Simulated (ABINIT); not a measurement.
**In2S3 (R-3c): making up for missing bands**

Can a closure trick stand in for empty bands in GW on In2S3 (R-3c)?

Program: ABINIT 10.8.3. Level of theory: PBEsol and many-body steps on it, plane waves. Results are calculated unless marked as measured.

## 1. The structure

Symmetry: R-3c, No. 167, trigonal system. The conventional cell has a = 6.561 Å, b = 6.561 Å, c = 17.570 Å, α = 90.00°, β = 90.00°, γ = 120.00°. In has 6 S at 2.51 to 2.75 Å nearest. Nearest to S lie 4 In at 2.51 to 2.75 Å. Farther neighbours and most contacts between anions are not listed.

The cell and positions come from the Crystallography Open Database and are kept as given unless a step says otherwise.

## 2. Empty states on the mesh, 2×2×2 mesh, 380 bands

This step: ABINIT 10.8.3; DFT, PBEsol, plane waves, norm-conserving pseudopotentials.

The sums over transitions need many empty states on a uniform mesh; this step solves for them.

File run.abi:

```
acell 3*1.0 Angstrom
rprim 
  3.280500000020 1.893997558088 5.856666666700
  -3.280500000020 1.893997558088 5.856666666700
  0.000000000000 -3.787995116177 5.856666666700
ntypat 2
znucl 49 16
natom 10
typat 1 1 1 1 2 2 2 2 2 2
xred 
  0.355000000000 0.355000000000 0.355000000000
  0.145000000000 0.145000000000 0.145000000000
  0.645000000000 0.645000000000 0.645000000000
  0.855000000000 0.855000000000 0.855000000000
  0.560000000000 0.940000000000 0.250000000000
  0.250000000000 0.560000000000 0.940000000000
  0.940000000000 0.250000000000 0.560000000000
  0.440000000000 0.060000000000 0.750000000000
  0.750000000000 0.440000000000 0.060000000000
  0.060000000000 0.750000000000 0.440000000000
pp_dirpath "pseudos"
pseudos "In.upf, S.upf"
ecut 31
ngkpt 2 2 2
nshiftk 1
shiftk 0 0 0
kptopt 1
chksymbreak 0
iscf -2
irdden 1
istwfk *1
nband 380
nbdbuf 34
tolwfr 1e-09
nstep 60
prtvol 0
indata_prefix "in"
outdata_prefix "out"
tmpdata_prefix "tmp"
```

Run with:

```console
> OMP_NUM_THREADS=1 mpirun -n 8 abinit run.abi > log
```

Numbers of over 12 decimals in the logs are rounded to 6 here.

What it wrote:

```text
.Version 10.8.3 of ABINIT. v10.8.2 released Aug 2026.

 Symmetries : space group R-3 c (#167); Bravais hR (rhombohedral)
[... echo of the input left out ...]
== DATASET  1 ==================================================================
-   mpi_nproc: 8, omp_nthreads: 1 (-1 if OMP is not activated)
-    --> not optimal distribution: autoparal keyword recommended in input file <--

--- !DatasetInfo
iteration_state: {dtset: 1, }
dimensions: {natom: 10, nkpt: 4, mband: 380, nsppol: 1, nspinor: 1, nspden: 1, mpw: 12219, }
cutoff_energies: {ecut:  31.0, pawecutdg:  -1.0, }
[...]
2.56941    2.57588    2.59149    2.60973    2.60973    2.62970    2.62972    2.63297
   2.63469    2.64560    2.64593    2.65658    2.66421    2.66515    2.67029    2.67532
   2.67745    2.69422    2.69701    2.70232
 prteigrs : prtvol=0 or 1, do not print more k-points.

== END DATASET(S) ==============================================================
================================================================================

 -outvars: echo values of variables after computation  --------
            nband         380
             nkpt           4
          spgroup         167
 [... the other variables as echoed above ...]

 Calculation completed.
```

It took 5.6 min on 8 MPI ranks of AMD EPYC 9R45, shared host; peak memory 1.2 GiB.

Numbers from this step:

```yaml
gap: 0.6106 eV
k_of_the_valence_top: 0.5, 0, 0
k_of_the_conduction_bottom: 0, 0, 0
least_direct_gap: 0.6857 eV
k_points_computed: 4
lowest_point_of_the_top_converged_band_above_the_valence_top: 62.9810 eV
```

On this mesh the gap is 0.611 eV.

The density comes from a self-consistent run that is not shown.

## 3. Screening, 2×2×2 mesh, 346 bands, screening to 152.4 eV

The RPA dielectric matrix is built and inverted for each q.

This step: RPA screening on PBEsol, plane waves, norm-conserving pseudopotentials.

Edit run.abi of step 2 so:

```diff
@@ -28,10 +28,11 @@
 chksymbreak 0
-iscf -2
-irdden 1
 istwfk *1
-nband 380
-nbdbuf 34
-tolwfr 1e-09
-nstep 60
-prtvol 0
+occopt 1
+irdwfk 1
+optdriver 3
+nband 346
+ecuteps 5.6
+inclvkb 2
+awtr 1
+symchi 1
 indata_prefix "in"
```

What it wrote:

```text
.Version 10.8.3 of ABINIT. v10.8.2 released Aug 2026.

 Symmetries : space group R-3 c (#167); Bravais hR (rhombohedral)
[... echo of the input left out ...]
== DATASET  1 ==================================================================
-   mpi_nproc: 8, omp_nthreads: 1 (-1 if OMP is not activated)

--- !DatasetInfo
iteration_state: {dtset: 1, }
dimensions: {natom: 10, nkpt: 4, mband: 346, nsppol: 1, nspinor: 1, nspden: 1, mpw: 12219, }
cutoff_energies: {ecut:  31.0, pawecutdg:  -1.0, }
electrons: {nelect:   8.80000000E+01, charge:   0.00000000E+00, occopt:   1.00000000E+00, tsmear:   1.00000000E-02, }

 SCREENING: Calculation of the susceptibility and dielectric matrices

 Based on a program developped by R.W. Godby, V. Olevano, G. Onida, and L. Reining.
 Incorporated in ABINIT by V. Olevano, G.-M. Rignanese, and M. Torrent.
.Using double precision arithmetic ; gwpc =  8

[... cell and pseudopotentials left out ...]
--------------------------------------------------------------------------------

 ==== K-mesh for the wavefunctions ====
 Number of points in the irreducible wedge :     4
[... list of points left out ...]
 Together with 12 symmetry operations and time-reversal symmetry
 yields     8 points in the full Brillouin Zone.

 ==== Q-mesh for the screening function ====
 Number of points in the irreducible wedge :     4
[... list of points left out ...]
 Together with 12 symmetry operations and time-reversal symmetry
 yields     8 points in the full Brillouin Zone.

 setmesh: FFT mesh size selected  =    48x   48x   48
          total number of points  =       110592

 vcoul_init : cutoff-mode = AUXILIARY_FUNCTION
 q-points for optical limit:   1
     1)      0.000010    0.000020    0.000030

- screening: taking advantage of time-reversal symmetry
- Maximum band index for partially occupied states nbvw = 44
- Remaining bands to be divided among processors   nbcw = 302
- Number of bands treated by each node ~37

 Number of electrons calculated from density =   88.0000; Expected =   88.0000
 average of density, n =  0.059726
 r_s =    1.5870
 omega_plasma =   23.5743 [eV]

 calculating chi0 at frequencies [eV] :
  1    0.000000E+00    0.000000E+00
  2    0.000000E+00    2.357426E+01

--------------------------------------------------------------------------------
  q-point number  1        q = ( 0.000000, 0.000000, 0.000000) [r.l.u.]
--------------------------------------------------------------------------------
[... chi0 elements left out ...]
 For q-point:  0.000010 0.000020 0.000030
  dielectric constant =  41.6978
  dielectric constant without local fields =  43.8355

  Average fulfillment of the sum rule on Im[epsilon] for q-point    1 :     79.30  [%]
[... wings left out ...]
  q-point number  2        q = ( 0.500000, 0.000000, 0.000000) [r.l.u.]
--------------------------------------------------------------------------------
[... chi0 elements left out ...]
  Average fulfillment of the sum rule on Im[epsilon] for q-point    2 :     85.22  [%]

 [... 2 further q-points ...]
```

Run time: 2.5 min. Hardware: 8 MPI ranks; peak memory 6.7 GiB.

Numbers from this step:

```yaml
eps_infinity_with_local_fields_on_this_mesh_along_the_program_s_q_direction: 41.70
the_same_without_local_fields: 43.84
plasma_frequency: 23.57 eV
plane_waves_in_the_screening_matrix: 941
```

Local fields lower ε∞ by 5 %. On a Γ-centred mesh this coarse the value itself is usually too large, while a short band sum pulls it down.

## 4. 346 bands

The self-energy is evaluated for the states that the input lists, and the levels follow from it, in one-shot runs by the linearised quasiparticle equation.

This step: G0W0 on PBEsol, plane waves, norm-conserving pseudopotentials.

Edit run.abi of step 3 so:

```diff
@@ -31,8 +31,17 @@
 irdwfk 1
-optdriver 3
+optdriver 4
 nband 346
+gwcalctyp 0
+ecutsigx 31
+symsigma 1
+nkptgw 2
+kptgw 
+  0.5000000000 0.0000000000 0.0000000000
+  0.0000000000 0.0000000000 0.0000000000
+bdgw 
+  43 46
+  43 46
 ecuteps 5.6
-inclvkb 2
-awtr 1
-symchi 1
+irdscr 1
+ppmodel 1
 indata_prefix "in"
```

What it wrote:

```text
.Version 10.8.3 of ABINIT. v10.8.2 released Aug 2026.

 Symmetries : space group R-3 c (#167); Bravais hR (rhombohedral)
[... echo of the input left out ...]
== DATASET  1 ==================================================================
-   mpi_nproc: 8, omp_nthreads: 1 (-1 if OMP is not activated)

--- !DatasetInfo
iteration_state: {dtset: 1, }
dimensions: {natom: 10, nkpt: 4, mband: 346, nsppol: 1, nspinor: 1, nspden: 1, mpw: 12219, }
cutoff_energies: {ecut:  31.0, pawecutdg:  -1.0, }
electrons: {nelect:   8.80000000E+01, charge:   0.00000000E+00, occopt:   1.00000000E+00, tsmear:   1.00000000E-02, }

 SIGMA: Calculation of the GW corrections

 Based on a program developped by R.W. Godby, V. Olevano, G. Onida, and L. Reining.
 Incorporated in ABINIT by V. Olevano, G.-M. Rignanese, and M. Torrent.
.Using double precision arithmetic ; gwpc =  8

[... cell and pseudopotentials left out ...]
--------------------------------------------------------------------------------

 ==== K-mesh for the wavefunctions ====
 Number of points in the irreducible wedge :     4
[... list of points left out ...]
 Together with 12 symmetry operations and time-reversal symmetry
 yields     8 points in the full Brillouin Zone.

 ==== Q-mesh for screening function ====
 Number of points in the irreducible wedge :     4
[... list of points left out ...]
 Together with 12 symmetry operations and time-reversal symmetry
 yields     8 points in the full Brillouin Zone.

 vcoul_init : cutoff-mode = AUXILIARY_FUNCTION
 q-points for optical limit:   1
     1)      0.000010    0.000020    0.000030
 setmesh: FFT mesh size selected  =    72x   72x   72
          total number of points  =       373248

 Number of electrons calculated from density =   88.0000; Expected =   88.0000
 average of density, n =  0.059726
 r_s =    1.5870
 omega_plasma =   23.5743 [eV]

 === KS Band Gaps ===
  >>>> For spin  1
   Minimum direct gap =   0.6855 [eV], located at k-point      :   0.0000  0.0000  0.0000
   Fundamental gap    =   0.6104 [eV], Top of valence bands at :   0.5000  0.0000  0.0000
                                       Bottom of conduction at :   0.0000  0.0000  0.0000
 SIGMA fundamental parameters:
 PLASMON POLE MODEL  1
 number of plane-waves for SigmaX                12219
 number of plane-waves for SigmaC and W            941
 number of plane-waves for wavefunctions         12219
 number of bands                                   346
 number of independent spin polarizations            1
 number of spinorial components                      1
 number of k-points in IBZ                           4
 number of q-points in IBZ                           4
 number of symmetry operations                      12
 number of k-points in BZ                            8
 number of q-points in BZ                            8
 number of frequencies for dSigma/dE                 9
 frequency step for dSigma/dE [eV]                0.25
 number of omega for Sigma on real axis              0
 max omega for Sigma on real axis  [eV]           0.00
 zcut for avoiding poles [eV]                     0.10

 EPSILON^-1 parameters (SCR file):
 dimension of the eps^-1 matrix on file            941
 dimension of the eps^-1 matrix used               941
 number of plane-waves for wavefunctions         12219
 number of bands                                   346
 number of q-points in IBZ                           4
 number of frequencies                               2
 number of real frequencies                          1
 number of imag frequencies                          1

 matrix elements of self-energy operator (all in [eV])

 Perturbative Calculation

--- !SelfEnergy_ee
iteration_state: {dtset: 1, }
kpoint     : [   0.500,    0.000,    0.000, ]
spin       : 1
KS_gap     :    2.398
QP_gap     :    2.855
Delta_QP_KS:    0.457
data: !SigmaeeData |
     Band     E0 <VxcDFT>   SigX SigC(E0)      Z dSigC/dE  Sig(E)    E-E0       E
       43   4.173 -13.255 -15.488   2.080   0.770  -0.299 -13.372  -0.118   4.055
       44   4.173 -13.255 -15.488   2.080   0.770  -0.299 -13.372  -0.118   4.055
       45   6.570 -12.226  -8.492  -3.305   0.793  -0.262 -11.886   0.339   6.910
       46   6.570 -12.226  -8.492  -3.305   0.793  -0.262 -11.886   0.339   6.910

--- !SelfEnergy_ee
iteration_state: {dtset: 1, }
kpoint     : [   0.000,    0.000,    0.000, ]
spin       : 1
KS_gap     :    0.685
QP_gap     :    1.213
Delta_QP_KS:    0.528
data: !SigmaeeData |
     Band     E0 <VxcDFT>   SigX SigC(E0)      Z dSigC/dE  Sig(E)    E-E0       E
       43   4.098 -13.116 -15.484   2.139   0.769  -0.301 -13.292  -0.176   3.921
       44   4.098 -13.116 -15.484   2.139   0.769  -0.301 -13.292  -0.176   3.921
       45   4.783 -12.975  -9.150  -3.383   0.795  -0.257 -12.624   0.351   5.135
       46   6.558 -12.534  -9.099  -3.079   0.786  -0.272 -12.254   0.280   6.838

== END DATASET(S) ==============================================================
================================================================================

 -outvars: echo values of variables after computation  --------
           etotal      0.0000000000E+00
            nband         346
             nkpt           4
          spgroup         167
 [... the other variables as echoed above ...]

 Calculation completed.
```

The job ended after 52 s (8 MPI ranks; peak memory 5.6 GiB; 6.9 min of CPU time).

This step gave:

```yaml
g0w0_gap_on_the_points_computed: 1.08 eV
starting_gap_on_the_mesh: 0.6106 eV
k_of_the_valence_top: 0.5, 0, 0
k_of_the_conduction_bottom: 0, 0, 0
z_at_the_valence_top: 0.77
z_at_the_conduction_bottom: 0.795
least_direct_g0w0_gap_on_the_computed_points: 1.214 eV
```

The gap on the mesh goes from 0.61 eV to 1.08 eV, a correction of +0.47 eV.

## 5. Screening, 2×2×2 mesh, 71 bands, screening to 152.4 eV

This step: RPA screening on PBEsol, plane waves, norm-conserving pseudopotentials.

Edit run.abi of step 4 so:

```diff
@@ -31,17 +31,8 @@
 irdwfk 1
-optdriver 4
-nband 346
-gwcalctyp 0
-ecutsigx 31
-symsigma 1
-nkptgw 2
-kptgw 
-  0.5000000000 0.0000000000 0.0000000000
-  0.0000000000 0.0000000000 0.0000000000
-bdgw 
-  43 46
-  43 46
+optdriver 3
+nband 71
 ecuteps 5.6
-irdscr 1
-ppmodel 1
+inclvkb 2
+awtr 1
+symchi 1
 indata_prefix "in"
```

What it wrote:

```text
.Version 10.8.3 of ABINIT. v10.8.2 released Aug 2026.

 Symmetries : space group R-3 c (#167); Bravais hR (rhombohedral)
[... echo of the input left out ...]
== DATASET  1 ==================================================================
-   mpi_nproc: 8, omp_nthreads: 1 (-1 if OMP is not activated)

--- !DatasetInfo
iteration_state: {dtset: 1, }
dimensions: {natom: 10, nkpt: 4, mband: 71, nsppol: 1, nspinor: 1, nspden: 1, mpw: 12219, }
cutoff_energies: {ecut:  31.0, pawecutdg:  -1.0, }
electrons: {nelect:   8.80000000E+01, charge:   0.00000000E+00, occopt:   1.00000000E+00, tsmear:   1.00000000E-02, }

 SCREENING: Calculation of the susceptibility and dielectric matrices

 Based on a program developped by R.W. Godby, V. Olevano, G. Onida, and L. Reining.
 Incorporated in ABINIT by V. Olevano, G.-M. Rignanese, and M. Torrent.
.Using double precision arithmetic ; gwpc =  8

[... cell and pseudopotentials left out ...]
--------------------------------------------------------------------------------

 ==== K-mesh for the wavefunctions ====
 Number of points in the irreducible wedge :     4
[... list of points left out ...]
 Together with 12 symmetry operations and time-reversal symmetry
 yields     8 points in the full Brillouin Zone.

 ==== Q-mesh for the screening function ====
 Number of points in the irreducible wedge :     4
[... list of points left out ...]
 Together with 12 symmetry operations and time-reversal symmetry
 yields     8 points in the full Brillouin Zone.

 setmesh: FFT mesh size selected  =    48x   48x   48
          total number of points  =       110592

 vcoul_init : cutoff-mode = AUXILIARY_FUNCTION
 q-points for optical limit:   1
     1)      0.000010    0.000020    0.000030

- screening: taking advantage of time-reversal symmetry
- Maximum band index for partially occupied states nbvw = 44
- Remaining bands to be divided among processors   nbcw = 27
- Number of bands treated by each node ~3

 Number of electrons calculated from density =   88.0000; Expected =   88.0000
 average of density, n =  0.059726
 r_s =    1.5870
 omega_plasma =   23.5743 [eV]

 calculating chi0 at frequencies [eV] :
  1    0.000000E+00    0.000000E+00
  2    0.000000E+00    2.357426E+01

--------------------------------------------------------------------------------
  q-point number  1        q = ( 0.000000, 0.000000, 0.000000) [r.l.u.]
--------------------------------------------------------------------------------
[... chi0 elements left out ...]
 For q-point:  0.000010 0.000020 0.000030
  dielectric constant =  40.8629
  dielectric constant without local fields =  43.5763

  Average fulfillment of the sum rule on Im[epsilon] for q-point    1 :     19.46  [%]
[... wings left out ...]
  q-point number  2        q = ( 0.500000, 0.000000, 0.000000) [r.l.u.]
--------------------------------------------------------------------------------
[... chi0 elements left out ...]
  Average fulfillment of the sum rule on Im[epsilon] for q-point    2 :     27.68  [%]

 [... 2 further q-points ...]
```

It took 22 s on 8 MPI ranks; peak memory 4.5 GiB; 2.9 min of CPU time.

Numbers from this step:

```
ε∞ with local fields, on this mesh, along the program's q direction : 40.86
the same without local fields                                       : 43.58
plasma frequency                                                    : 23.57 eV
plane waves in the screening matrix                                 : 941
```

[end of part 1 of 2]

[Paths, hosts, dates, memory and timing lines, banners, echoed tables and standing remarks are left out of the program output.]

[Logs are printed without paths, hosts, clocks, repeated set-up lines and the standing remarks that a program may print on its own settings, such as how far it seeks lower states.]

[Runs of the session that timed out or met a known fault of the program may be left out.]

[Hosts, paths, dates, database ids (printed as entryN), source tags and the programs' standing remarks are cut or masked in the printed files.]

[G0W0 gaps are taken among the corrected bands and points alone; a level outside them can change the order at an edge.]

[Where the unnamed code stands beside ABINIT at settings called matched, ABINIT's density can come from a denser mesh and the files from another edition; pairs whose starting gaps differed by over 0.03 eV were left out, so agreement reads better than it is.]
